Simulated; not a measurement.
# BaSnF6 (R-3): what size, symmetry and threads cost in G0W0, part 2 of 2

Wanted: scaling of time and memory of G0W0 for BaSnF6 (R-3), at one physical accuracy.

G0W0 on LDA, plane waves, PAW. Known limits of the many-body steps: not at the basis limit; no spin-orbit coupling; coarse k mesh.

So far. Step 7 (8 threads, 2×2×2 mesh): Against the run with 2×2×2 mesh, 123 empty bands, screening to 60 eV, the gap moves by +0.000 eV. Step 8 (16 atoms (2×1×1 cells), 1×2×2 mesh): The gap on the mesh goes from 5.20 eV to 9.20 eV, a correction of +4.00 eV. Between the two edge states, bare exchange in place of the xc potential would open the gap by 13.22 eV, and correlation takes back 9.22 eV.

## (9) 32 atoms (2×2×1 cells), 1×1×2 mesh

input.yaml

```yaml
crystal:
  lattice:
    - [7.402572944, 4.273877482, 4.9374746414]
    - [-7.402572944, 4.273877482, 4.9374746414]
    - [0.0, -4.273877482, 2.4687373207]
  atoms:
    - { symbol: Ba, position: [0.0, 0.0, 0.0] }
    - { symbol: Sn, position: [0.25, 0.25, 0.5] }
    - { symbol: F, position: [0.13511899, 0.081940395, 0.56937845] }
    - { symbol: F, position: [0.284689225, 0.13511899, 0.16388079] }
    - { symbol: F, position: [0.418059605, 0.215310775, 0.72976202] }
    - { symbol: F, position: [0.215310775, 0.36488101, 0.83611921] }
    - { symbol: F, position: [0.36488101, 0.418059605, 0.43062155] }
    - { symbol: F, position: [0.081940395, 0.284689225, 0.27023798] }
    - { symbol: Ba, position: [0.0, 0.5, 0.0] }
    - { symbol: Sn, position: [0.25, 0.75, 0.5] }
    - { symbol: F, position: [0.13511899, 0.581940395, 0.56937845] }
    - { symbol: F, position: [0.284689225, 0.63511899, 0.16388079] }
    - { symbol: F, position: [0.418059605, 0.715310775, 0.72976202] }
    - { symbol: F, position: [0.215310775, 0.86488101, 0.83611921] }
    - { symbol: F, position: [0.36488101, 0.918059605, 0.43062155] }
    - { symbol: F, position: [0.081940395, 0.784689225, 0.27023798] }
    - { symbol: Ba, position: [0.5, 0.0, 0.0] }
    - { symbol: Sn, position: [0.75, 0.25, 0.5] }
    - { symbol: F, position: [0.63511899, 0.081940395, 0.56937845] }
    - { symbol: F, position: [0.784689225, 0.13511899, 0.16388079] }
    - { symbol: F, position: [0.918059605, 0.215310775, 0.72976202] }
    - { symbol: F, position: [0.715310775, 0.36488101, 0.83611921] }
    - { symbol: F, position: [0.86488101, 0.418059605, 0.43062155] }
    - { symbol: F, position: [0.581940395, 0.284689225, 0.27023798] }
    - { symbol: Ba, position: [0.5, 0.5, 0.0] }
    - { symbol: Sn, position: [0.75, 0.75, 0.5] }
    - { symbol: F, position: [0.63511899, 0.581940395, 0.56937845] }
    - { symbol: F, position: [0.784689225, 0.63511899, 0.16388079] }
    - { symbol: F, position: [0.918059605, 0.715310775, 0.72976202] }
    - { symbol: F, position: [0.715310775, 0.86488101, 0.83611921] }
    - { symbol: F, position: [0.86488101, 0.918059605, 0.43062155] }
    - { symbol: F, position: [0.581940395, 0.784689225, 0.27023798] }
kpoints:
  mp_grid: { grid: [1, 1, 2] }
hamiltonian:
  xc: lda
scf:
  occupations: { method: fixed }
gw:
  n_empty_bands: 492
  ecut_chi: 60.0
  qp_bands: [v1, c1]
  qp_kpoints: band_edges
  screening: { model: contour_deformation }
```

The run is started by

```sh
> dft run input.yaml --threads 16 --pin off --max-ram 36864MiB --backend cpu --events-out ev --progress --plain --runs-dir out
```

Numbers of over 12 decimals in the logs are rounded to 6 here.

The log of the run:

```text
[...]
Crystal: 32 atoms, lattice volume = 468.631 Å³
Basis set: ecut = 420 eV, 9127 PW (Γ)
Bands: 164, of which v1, the nominal top of the filled ones, is band 132 counted from 1 (131 counted from 0)
Symmetry: 8 space group operations
[...]
k-points: 2
[...]
k-point 1: bands = [... 128 lower, 2.8525, 2.8718, 2.8718, 2.9217, 9.2552, 9.2552, 9.2760, 9.5504, ... 28 higher]
[...]
0   132      2.9217   -32.1710     6.0778   -24.2629  0.7797     1.0441     1.0914  root
     0   133      8.1255   -12.9461    -3.1400   -18.2542  0.8553    10.3245    10.2936  root
     1   132      2.9217   -32.1710     6.0777   -24.2629  0.7797     1.0441     1.0914  root
     1   133      9.2552   -15.3356    -3.1254   -21.0047  0.8437    11.8471    11.7988  root
[key lines of the parts left out:]
SCF converged after 8 iterations
Free energy (F): -65718.444501 eV
Fermi energy:    2.921718 eV
```

Elapsed: 24 s, on 16 threads of Arm Neoverse V2, shared host; peak memory 2.7 GiB.

This step gave:

```
bands summed                                 : 624
RPA ε∞ on this mesh (eigenvalues)            : 2.437, 2.437, 2.516
plane waves in the screening matrix          : 497
G0W0 gap on the mesh                         : 9.202 eV
k of the valence top                         : 0, 0, 0
k of the conduction bottom                   : 0, 0, 0
starting gap on the mesh                     : 5.204 eV
least direct G0W0 gap on the computed points : 9.202 eV
```

The gap on the mesh goes from 5.20 eV to 9.20 eV, a correction of +4.00 eV. Between the two edge states, bare exchange in place of the xc potential would open the gap by 13.22 eV, and correlation takes back 9.22 eV.

## (10) 64 atoms (2×2×2 cells), 1×1×1 mesh

input.yaml

```yaml
crystal:
  lattice:
    - [7.402572944, 4.273877482, 4.9374746414]
    - [-7.402572944, 4.273877482, 4.9374746414]
    - [0.0, -8.547754964, 4.9374746414]
  atoms:
    - { symbol: Ba, position: [0.0, 0.0, 0.0] }
    - { symbol: Sn, position: [0.25, 0.25, 0.25] }
    - { symbol: F, position: [0.13511899, 0.081940395, 0.284689225] }
    - { symbol: F, position: [0.284689225, 0.13511899, 0.081940395] }
    - { symbol: F, position: [0.418059605, 0.215310775, 0.36488101] }
    - { symbol: F, position: [0.215310775, 0.36488101, 0.418059605] }
    - { symbol: F, position: [0.36488101, 0.418059605, 0.215310775] }
    - { symbol: F, position: [0.081940395, 0.284689225, 0.13511899] }
    - { symbol: Ba, position: [0.0, 0.0, 0.5] }
    - { symbol: Sn, position: [0.25, 0.25, 0.75] }
    - { symbol: F, position: [0.13511899, 0.081940395, 0.784689225] }
    - { symbol: F, position: [0.284689225, 0.13511899, 0.581940395] }
    - { symbol: F, position: [0.418059605, 0.215310775, 0.86488101] }
    - { symbol: F, position: [0.215310775, 0.36488101, 0.918059605] }
    - { symbol: F, position: [0.36488101, 0.418059605, 0.715310775] }
    - { symbol: F, position: [0.081940395, 0.284689225, 0.63511899] }
    - { symbol: Ba, position: [0.0, 0.5, 0.0] }
    - { symbol: Sn, position: [0.25, 0.75, 0.25] }
    - { symbol: F, position: [0.13511899, 0.581940395, 0.284689225] }
    - { symbol: F, position: [0.284689225, 0.63511899, 0.081940395] }
    - { symbol: F, position: [0.418059605, 0.715310775, 0.36488101] }
    - { symbol: F, position: [0.215310775, 0.86488101, 0.418059605] }
    - { symbol: F, position: [0.36488101, 0.918059605, 0.215310775] }
    - { symbol: F, position: [0.081940395, 0.784689225, 0.13511899] }
    - { symbol: Ba, position: [0.0, 0.5, 0.5] }
    - { symbol: Sn, position: [0.25, 0.75, 0.75] }
    - { symbol: F, position: [0.13511899, 0.581940395, 0.784689225] }
    - { symbol: F, position: [0.284689225, 0.63511899, 0.581940395] }
    - { symbol: F, position: [0.418059605, 0.715310775, 0.86488101] }
    - { symbol: F, position: [0.215310775, 0.86488101, 0.918059605] }
    - { symbol: F, position: [0.36488101, 0.918059605, 0.715310775] }
    - { symbol: F, position: [0.081940395, 0.784689225, 0.63511899] }
    - { symbol: Ba, position: [0.5, 0.0, 0.0] }
    - { symbol: Sn, position: [0.75, 0.25, 0.25] }
    - { symbol: F, position: [0.63511899, 0.081940395, 0.284689225] }
    - { symbol: F, position: [0.784689225, 0.13511899, 0.081940395] }
    - { symbol: F, position: [0.918059605, 0.215310775, 0.36488101] }
    - { symbol: F, position: [0.715310775, 0.36488101, 0.418059605] }
    - { symbol: F, position: [0.86488101, 0.418059605, 0.215310775] }
    - { symbol: F, position: [0.581940395, 0.284689225, 0.13511899] }
    - { symbol: Ba, position: [0.5, 0.0, 0.5] }
    - { symbol: Sn, position: [0.75, 0.25, 0.75] }
    - { symbol: F, position: [0.63511899, 0.081940395, 0.784689225] }
    - { symbol: F, position: [0.784689225, 0.13511899, 0.581940395] }
    - { symbol: F, position: [0.918059605, 0.215310775, 0.86488101] }
    - { symbol: F, position: [0.715310775, 0.36488101, 0.918059605] }
    - { symbol: F, position: [0.86488101, 0.418059605, 0.715310775] }
    - { symbol: F, position: [0.581940395, 0.284689225, 0.63511899] }
    - { symbol: Ba, position: [0.5, 0.5, 0.0] }
    - { symbol: Sn, position: [0.75, 0.75, 0.25] }
    - { symbol: F, position: [0.63511899, 0.581940395, 0.284689225] }
    - { symbol: F, position: [0.784689225, 0.63511899, 0.081940395] }
    - { symbol: F, position: [0.918059605, 0.715310775, 0.36488101] }
    - { symbol: F, position: [0.715310775, 0.86488101, 0.418059605] }
    - { symbol: F, position: [0.86488101, 0.918059605, 0.215310775] }
    - { symbol: F, position: [0.581940395, 0.784689225, 0.13511899] }
    - { symbol: Ba, position: [0.5, 0.5, 0.5] }
    - { symbol: Sn, position: [0.75, 0.75, 0.75] }
    - { symbol: F, position: [0.63511899, 0.581940395, 0.784689225] }
    - { symbol: F, position: [0.784689225, 0.63511899, 0.581940395] }
    - { symbol: F, position: [0.918059605, 0.715310775, 0.86488101] }
    - { symbol: F, position: [0.715310775, 0.86488101, 0.918059605] }
    - { symbol: F, position: [0.86488101, 0.918059605, 0.715310775] }
    - { symbol: F, position: [0.581940395, 0.784689225, 0.63511899] }
kpoints:
  mp_grid: { grid: [1, 1, 1] }
hamiltonian:
  xc: lda
scf:
  occupations: { method: fixed }
gw:
  n_empty_bands: 984
  ecut_chi: 60.0
  qp_bands: [v1, c1]
  qp_kpoints: band_edges
  screening: { model: contour_deformation }
```

The log of the run:

```text
[...]
Crystal: 64 atoms, lattice volume = 937.262 Å³
Basis set: ecut = 420 eV, 18281 PW (Γ)
Bands: 328, of which v1, the nominal top of the filled ones, is band 264 counted from 1 (263 counted from 0)
Symmetry: 48 space group operations
[...]
k-points: 1
[...]
--- Band table (eV) ---
  k-point 0: bands = [... 260 lower, 2.9055, 2.9217, 2.9217, 2.9217, 8.1255, 9.2552, 9.2552, 9.2552, ... 60 higher]
[...]
gw.qp_kpoints: band_edges: 1 of 1 stored k-point solved, in 1 pass; an edge of the gap read off the rows below is read off those points alone
[...]
0   264      2.9217   -32.1710     6.0778   -24.2629  0.7797     1.0441     1.0914  root
     0   265      8.1255   -12.9460    -3.1400   -18.2542  0.8553    10.3246    10.2936  root
[key lines of the parts left out:]
SCF converged after 7 iterations
Free energy (F): -131436.889002 eV
Fermi energy:    2.921710 eV
```

Elapsed: 61 s, on 16 threads; peak memory 6.1 GiB.

This step gave:

```
bands summed                                 : 1248
RPA ε∞ on this mesh (eigenvalues)            : 2.437, 2.437, 2.516
plane waves in the screening matrix          : 997
G0W0 gap on the mesh                         : 9.202 eV
k of the valence top                         : 0, 0, 0
k of the conduction bottom                   : 0, 0, 0
starting gap on the mesh                     : 5.204 eV
least direct G0W0 gap on the computed points : 9.202 eV
```

The gap on the mesh goes from 5.20 eV to 9.20 eV, a correction of +4.00 eV. Between the two edge states, bare exchange in place of the xc potential would open the gap by 13.22 eV, and correlation takes back 9.22 eV.

## (11) The runs together

A supercell on the folded mesh samples the same points as the primitive cell, so the gap should stay. Times are wall times on shared hardware, named with each run.

| run | mesh | irreducible k | bands | screening plane waves | threads | gap (eV) | time | CPU time | host memory (GiB) |
| --- | --- | --- | --- | --- | --- | --- | --- | --- | --- |
| 8 atoms (1×1×1 cells) | 2×2×2 | 4 | 156 | 129 | 16 | 9.201 | 2 s | 17 s | 0.55 |
| no symmetry | 2×2×2 | 8 | 156 | 129 | 16 | 9.201 | 3.4 s | 36 s | 0.83 |
| 1 thread | 2×2×2 | 4 | 156 | 129 | 1 | 9.201 | 10 s | 10 s | 0.36 |
| 2 threads | 2×2×2 | 4 | 156 | 129 | 2 | 9.201 | 5.7 s | 11 s | 0.42 |
| 4 threads | 2×2×2 | 4 | 156 | 129 | 4 | 9.201 | 3.4 s | 12 s | 0.55 |
| 8 threads | 2×2×2 | 4 | 156 | 129 | 8 | 9.201 | 2.3 s | 13 s | 0.57 |
| 16 atoms (2×1×1 cells) | 1×2×2 | 4 | 312 | 251 | 16 | 9.202 | 7.6 s | 83 s | 1.5 |
| 32 atoms (2×2×1 cells) | 1×1×2 | 2 | 624 | 497 | 16 | 9.202 | 24 s | 4.4 min | 2.7 |
| 64 atoms (2×2×2 cells) | 1×1×1 | 1 | 1248 | 997 | 16 | 9.202 | 61 s | 14 min | 6.1 |

## (12) Summary of results

* 8 atoms (1×1×1 cells): 2 s, gap 9.20 eV
* no symmetry: 3.4 s, gap 9.20 eV
* 1 thread: 10 s, gap 9.20 eV
* 2 threads: 5.7 s, gap 9.20 eV
* 4 threads: 3.4 s, gap 9.20 eV
* 8 threads: 2.3 s, gap 9.20 eV
* 16 atoms (2×1×1 cells): 7.6 s, gap 9.20 eV
* 32 atoms (2×2×1 cells): 24 s, gap 9.20 eV
* 64 atoms (2×2×2 cells): 61 s, gap 9.20 eV

**Reading.** From 8 to 64 atoms the gap stays within 0.001 eV, while the time grows 30-fold. Over the last step it grows as about the power 1.3 of the size; fewer k points offset part of the fourth-power cost of the screening. Without symmetry the mesh holds 8 points in place of 4, the time changes by less than twofold and the gap changes by +0.0001 eV. Going from 1 to 16 threads speeds the run 5.1-fold, an efficiency of about 32 %. The host was shared, so single times are good to a factor of about two.

[Paths, hosts, dates, memory and timing lines, banners, echoed tables and standing remarks are left out of the program output.]

[Logs are printed without paths, hosts, clocks, repeated set-up lines and the standing remarks that a program may print on its own settings, such as how far it seeks lower states.]

[Runs of the session that timed out or met a known fault of the program may be left out.]

[Cells called generated may have been cut or substituted from an entry of the Crystallography Open Database or the Materials Project.]

[Hosts, paths, dates, database ids (printed as entryN), source tags and the programs' standing remarks are cut or masked in the printed files.]
